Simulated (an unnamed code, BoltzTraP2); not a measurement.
# Band extrema and thermoelectric coefficients of PbSe, part 4 of 4

How do electrons and holes move in PbSe? Find the band edges, their curvature and the transport coefficients against doping.

unnamed code; DFT LDA, scalar-relativistic, plane waves, PAW.

So far. Step 8 (Curvature at the band edges): The refined gap is 1.055 eV, 551 meV under the value on the ground-state mesh, which misses an extremum. Spin–orbit coupling is left out, and with these heavy atoms it can move the edges and change the masses.

### 10. The same bands in BoltzTraP2 (continued)

Resolved: 1.6 or more steps of the interpolation mesh to the thermal or Fermi wavevector, and some 400 points in the thermal shell; interpolated between the rows of .condtens and .halltens to the stated doping. Transport, by row:

| T (K) | doping (cm^-3, + holes) | mu - E_VBM (eV) | S x (uV/K) | S y (uV/K) | S z (uV/K) | sigma/tau x (1/(Ω m s)) | sigma/tau y (1/(Ω m s)) | sigma/tau z (1/(Ω m s)) | kappa_e/tau x (W/(m K s)) | kappa_e/tau y (W/(m K s)) | kappa_e/tau z (W/(m K s)) | R_H xyz, B along z (cm³/C) | resolved by the mesh |
| --- | --- | --- | --- | --- | --- | --- | --- | --- | --- | --- | --- | --- | --- |
| 300 | -1.00e21 | 1.438 | -36.3 | -269.8 | -36.3 | 1.26e20 | 1.07e16 | 1.26e20 | 8.38e14 | 3.51e11 | 8.38e14 | -0.00408 | no |
| 300 | -3.00e20 | 1.254 | -5.7 | -52.1 | -5.7 | 4.14e19 | 1.37e15 | 4.14e19 | 3.98e14 | 1.67e10 | 3.98e14 | -0.0333 | no |
| 300 | -1.00e20 | 1.149 | -65.3 | -95.6 | -65.3 | 3.67e19 | 8.38e14 | 3.67e19 | 1.01e14 | 2.63e9 | 1.01e14 | 0.0659 | no |
| 300 | -3.00e19 | 1.085 | -251.3 | -281.2 | -251.3 | 7.75e18 | 1.46e14 | 7.75e18 | 1.18e13 | 3.12e8 | 1.18e13 | 0.348 | no |
| 300 | -1.00e19 | 1.043 | -387.1 | -412.9 | -387.1 | 1.69e18 | 3.13e13 | 1.69e18 | 2.77e12 | 82700000 | 2.77e12 | 1.55 | no |
| 300 | -1.00e18 | 0.9775 | -601.3 | -623.7 | -601.2 | 1.40e17 | 2.62e12 | 1.40e17 | 2.52e11 | 8090000 | 2.53e11 | 18 | no |
| 300 | 1.00e18 | 0.097 | 453.7 | 378.8 | 453.7 | 2.58e17 | 2.19e11 | 2.58e17 | 1.63e12 | 259000 | 1.63e12 | 0.556 | no |
| 300 | 1.00e19 | 0.0341 | 262.2 | 172.8 | 262.2 | 2.41e18 | 1.91e12 | 2.41e18 | 1.71e13 | 2900000 | 1.71e13 | 0.0666 | no |
| 300 | 3.00e19 | -0.003 | 193 | 63.9 | 193 | 6.50e18 | 4.04e12 | 6.50e18 | 5.31e13 | 11400000 | 5.31e13 | 0.0357 | no |
| 300 | 1.00e20 | -0.0746 | 112.8 | 52.9 | 112.9 | 3.31e19 | 5.00e12 | 3.31e19 | 8.43e13 | 38100000 | 8.43e13 | 0.0359 | no |
| 300 | 3.00e20 | -0.1822 | 2.1 | -13.4 | 2.1 | 4.61e19 | 6.42e12 | 4.61e19 | 3.95e14 | 45100000 | 3.95e14 | 0.00834 | no |
| 300 | 1.00e21 | -0.3346 | 13.9 | 97.4 | 13.9 | 1.18e20 | 1.80e13 | 1.18e20 | 7.30e14 | 87400000 | 7.30e14 | -0.00466 | no |
| 550 | -1.00e21 | 1.421 | -49.5 | -412.6 | -49.6 | 1.14e20 | 7.08e16 | 1.14e20 | 1.31e15 | 6.33e11 | 1.31e15 | -8.30e-4 | yes |
| 550 | -3.00e20 | 1.239 | -61 | -413.9 | -61 | 4.58e19 | 3.03e15 | 4.58e19 | 6.88e14 | 2.14e11 | 6.88e14 | -0.00872 | no |
| 550 | -1.00e20 | 1.129 | -119.6 | -299.5 | -119.6 | 2.51e19 | 7.86e14 | 2.51e19 | 1.82e14 | 4.84e10 | 1.82e14 | 0.0448 | no |
| 550 | -3.00e19 | 1.047 | -242.6 | -378.7 | -242.6 | 7.70e18 | 2.04e14 | 7.70e18 | 3.95e13 | 9.98e9 | 3.95e13 | 0.206 | no |
| 550 | -1.00e19 | 0.9871 | -347.5 | -475.4 | -347.5 | 2.42e18 | 6.21e13 | 2.42e18 | 1.15e13 | 2.88e9 | 1.15e13 | 0.688 | no |
| 550 | -1.00e18 | 0.8742 | -551.1 | -675 | -551.1 | 2.34e17 | 5.91e12 | 2.34e17 | 1.08e12 | 2.66e8 | 1.08e12 | 7.26 | no |
| 550 | 1.00e18 | 0.2027 | 531.3 | 432.1 | 531.3 | 2.44e17 | 1.07e11 | 2.45e17 | 1.89e12 | 487000 | 1.89e12 | 1.32 | no |
| 550 | 1.00e19 | 0.0902 | 334.5 | 233.6 | 334.5 | 2.44e18 | 9.77e11 | 2.44e18 | 1.86e13 | 5060000 | 1.86e13 | 0.146 | no |
| 550 | 3.00e19 | 0.0305 | 242.1 | 141.5 | 242.1 | 7.31e18 | 2.41e12 | 7.31e18 | 5.39e13 | 15900000 | 5.39e13 | 0.0603 | no |
| 550 | 1.00e20 | -0.0531 | 132.6 | 68 | 132.6 | 2.48e19 | 4.65e12 | 2.48e19 | 1.77e14 | 49400000 | 1.77e14 | 0.0301 | no |
| 550 | 3.00e20 | -0.1662 | 53.7 | 40.4 | 53.7 | 4.89e19 | 6.59e12 | 4.89e19 | 7.32e14 | 1.27e8 | 7.32e14 | 0.00922 | no |
| 550 | 1.00e21 | -0.3143 | 69 | 129.1 | 69 | 1.03e20 | 1.58e13 | 1.03e20 | 1.37e15 | 2.59e8 | 1.37e15 | -0.00418 | yes |
| 800 | -1.00e21 | 1.398 | -72.6 | -336.3 | -72.6 | 1.04e20 | 1.64e17 | 1.04e20 | 1.82e15 | 5.75e11 | 1.82e15 | -4.34e-4 | yes |
| 800 | -3.00e20 | 1.215 | -103.6 | -518.8 | -103.6 | 4.46e19 | 1.33e16 | 4.46e19 | 8.30e14 | 2.58e11 | 8.30e14 | -0.00205 | yes |
| 800 | -1.00e20 | 1.095 | -169.3 | -607.8 | -169.2 | 2.00e19 | 2.64e15 | 2.00e19 | 2.61e14 | 1.08e11 | 2.61e14 | 0.00501 | no |
| 800 | -3.00e19 | 0.9938 | -274.4 | -703.8 | -274.3 | 6.44e18 | 6.46e14 | 6.44e18 | 6.91e13 | 3.22e10 | 6.91e13 | 0.0361 | no |
| 800 | -1.00e19 | 0.9124 | -371.2 | -796.9 | -371.2 | 2.16e18 | 2.02e14 | 2.16e18 | 2.20e13 | 1.06e10 | 2.20e13 | 0.126 | no |
| 800 | -1.00e18 | 0.7511 | -567.2 | -994.6 | -567.2 | 2.16e17 | 1.96e13 | 2.16e17 | 3.16e12 | 1.05e9 | 3.16e12 | 1.33 | no |
| 800 | 1.00e18 | 0.3266 | 567.4 | 219.7 | 567.4 | 2.16e17 | 7.66e10 | 2.16e17 | 3.60e12 | 24000000 | 3.60e12 | 2.36 | no |
| 800 | 1.00e19 | 0.1655 | 373.2 | 296 | 373.2 | 2.13e18 | 6.04e11 | 2.13e18 | 2.59e13 | 11200000 | 2.59e13 | 0.201 | no |
| 800 | 3.00e19 | 0.0842 | 279.3 | 210.2 | 279.4 | 6.31e18 | 1.61e12 | 6.31e18 | 7.82e13 | 27700000 | 7.82e13 | 0.0736 | no |
| 800 | 1.00e20 | -0.0172 | 178.2 | 134.2 | 178.2 | 1.98e19 | 3.85e12 | 1.98e19 | 2.75e14 | 92300000 | 2.75e14 | 0.0275 | no |
| 800 | 3.00e20 | -0.1344 | 108.7 | 124.7 | 108.7 | 4.54e19 | 6.92e12 | 4.54e19 | 8.99e14 | 2.73e8 | 8.99e14 | 0.00739 | yes |
| 800 | 1.00e21 | -0.2889 | 97.3 | 192.1 | 97.3 | 9.69e19 | 1.76e13 | 9.69e19 | 1.96e15 | 6.68e8 | 1.96e15 | -0.00285 | yes |

### 11. Another input tried, k-mesh 6×6×6

In this try the input is made faulty on purpose, to show what that does.

An input tried on the way.

This step: DFT LDA, scalar-relativistic, plane waves, PAW (unnamed code).

The input, input.yaml:

```yaml
crystal:
  lattice:
    - [0.0, 11.9937984288, 3.0249090743]
    - [3.0249579013, 0.0, 3.0249090743]
    - [3.0249579013, 11.9937984288, 0.0]
  atoms:
    - { symbol: Pb, position: [0.184603881, 0.7986421735, 0.2013578265] }
    - { symbol: Pb, position: [0.7986421735, 0.184603881, 0.815396119] }
    - { symbol: Se, position: [0.6828358215, 0.2999191241, 0.7000808759] }
    - { symbol: Se, position: [0.2999191241, 0.6828358215, 0.3171641785] }
kpoints:
  mp_grid: { grid: [6, 6, 6] }
hamiltonian:
  xc: lda
scf:
  occupations: { method: fixed }
output:
  forces: true
  stress: true
  eigenvalues: true
  eigenstates: { kpoints: [[0, 0, 0]], nscf_kmesh: { grid: [4, 4, 4] } }
```

The run is started by

```
$ dft run input.yaml --threads 2 --pin off --max-ram 5120MiB --backend cpu --events-out ev --progress --plain --runs-dir out
```

Numbers of over 12 decimals in the logs are rounded to 6 here.

The program printed:

```text
Error: inconsistent input (output.eigenstates.nscf_kmesh, output.eigenstates.kpoints): are both given — the table is made on a mesh or at listed k-points; remove one
```

The job ended after 0.11 s (2 threads of Intel Xeon Platinum 8488C (Sapphire Rapids), shared host; peak memory 0.11 GiB).

The program refused the input before any cycle.

The program's message: “Error: inconsistent input (output.eigenstates.nscf_kmesh, output.eigenstates.kpoints): are both given — the table is made on a mesh or at listed k-points; remove one”

The fault put into the input: a mesh and a list of points at once; the table takes one of them.

### 12. A request that does not fit

In this try the input is made faulty on purpose, to show what that does.

Changes to input.yaml since step 11:

```diff
@@ -20,2 +20,4 @@
   eigenvalues: true
-  eigenstates: { kpoints: [[0, 0, 0]], nscf_kmesh: { grid: [4, 4, 4] } }
+phonons:
+  method: dfpt
+  electron_phonon_deformation_potentials: {}
```

The program printed:

```text
Error: YAML parse error: error: line 23 column 43: missing field `window_half_width`
  --> <input>:23:43
   |
21 | phonons:
22 |   method: dfpt
23 |   electron_phonon_deformation_potentials: {}
   |                                           ^ missing field `window_half_width`
```

Wall time 0.02 s (2 threads); peak memory 0.03 GiB.

The input was rejected at the start.

The program's message: “Error: YAML parse error: error: line 23 column 43: missing field `window_half_width`
  --> <input>:23:43
   |
21 | phonons:
22 |   method: dfpt
23 |   electron_phonon_deformation_potentials: {}
   | …”

The fault put into the input: the export lacks its energy window, which has no default.

### 13. Outcome

```yaml
gap: 1.055 eV, indirect
valence_band_maximum: k = (0.25, 0, 0.67)
conduction_band_minimum: k = (0.19, 0, -0.24)
electron_masses_m: 0.102, 0.112, 55
electron_valleys: 8
hole_valleys: 8
hole_masses_along_100_from_the_top_branch_down_m: 0.105
hole_masses_along_001_from_the_top_branch_down_m: 0.105
seebeck_coefficient_at_300_k_n_type_1e19_cm_minus3_x_y_z: -261, -277, -261 µV/K
seebeck_coefficient_at_300_k_p_type_1e19_cm_minus3_x_y_z: 267, 183, 267 µV/K
```

What this shows: PbSe has an indirect gap of 1.06 eV at this level, from k = (0.25, 0, 0.67) to k = (0.19, 0, -0.24), with conductivity masses of 0.16 mₑ (from the curvature) for electrons and 0.14 mₑ (thermal average) for holes. The conduction valley is strongly anisotropic: its heaviest mass is 539 times its lightest. It turns non-parabolic quickly (1.1 per eV), so the mass rises with filling. At 1e20 cm⁻³ and 300 K the power factor over τ is about equal for electrons and holes. At low doping and high temperature, carriers excited across this gap cut the Seebeck coefficient and raise the Lorenz number. Between 1e17 and 1e18 cm⁻³ the Seebeck coefficient of holes falls by 198 µV/K, the (k/e) ln 10 = 198 µV/K a decade of a non-degenerate gas. At 300 K and 1e18 cm⁻³ the holes give a Lorenz number of 1.38e-8 V²/K², against 1.86e-8 for one parabolic band: bands that are flat along one direction or narrow against kT pull it down (1.49e-8 in two dimensions). At 300 K and 1e18 cm⁻³ the electrons give a Lorenz number of 1.37e-8 V²/K², against 1.86e-8 for one parabolic band: bands that are flat along one direction or narrow against kT pull it down (1.49e-8 in two dimensions). Semilocal functionals usually give gaps that are too small, and light masses that are too light along with them. Spin–orbit coupling is left out, which can shift and split bands of the heavier elements. A valley off the symmetry points is so flat that its masses mean little at room temperature. Principal masses come from a fit over all directions and scatter against single directions by up to about 15 % where the bands are not parabolic. The relaxation ended in space group I4/mmm.

[Launcher and loader lines and one remark on files are left out of these logs.]

[Logs are printed without paths, hosts, clocks, repeated set-up lines and the standing remarks that a program may print on its own settings, such as how far it seeks lower states.]

[Hosts, paths, dates, database ids (printed as entryN), source tags and the programs' standing remarks are cut or masked in the printed files.]
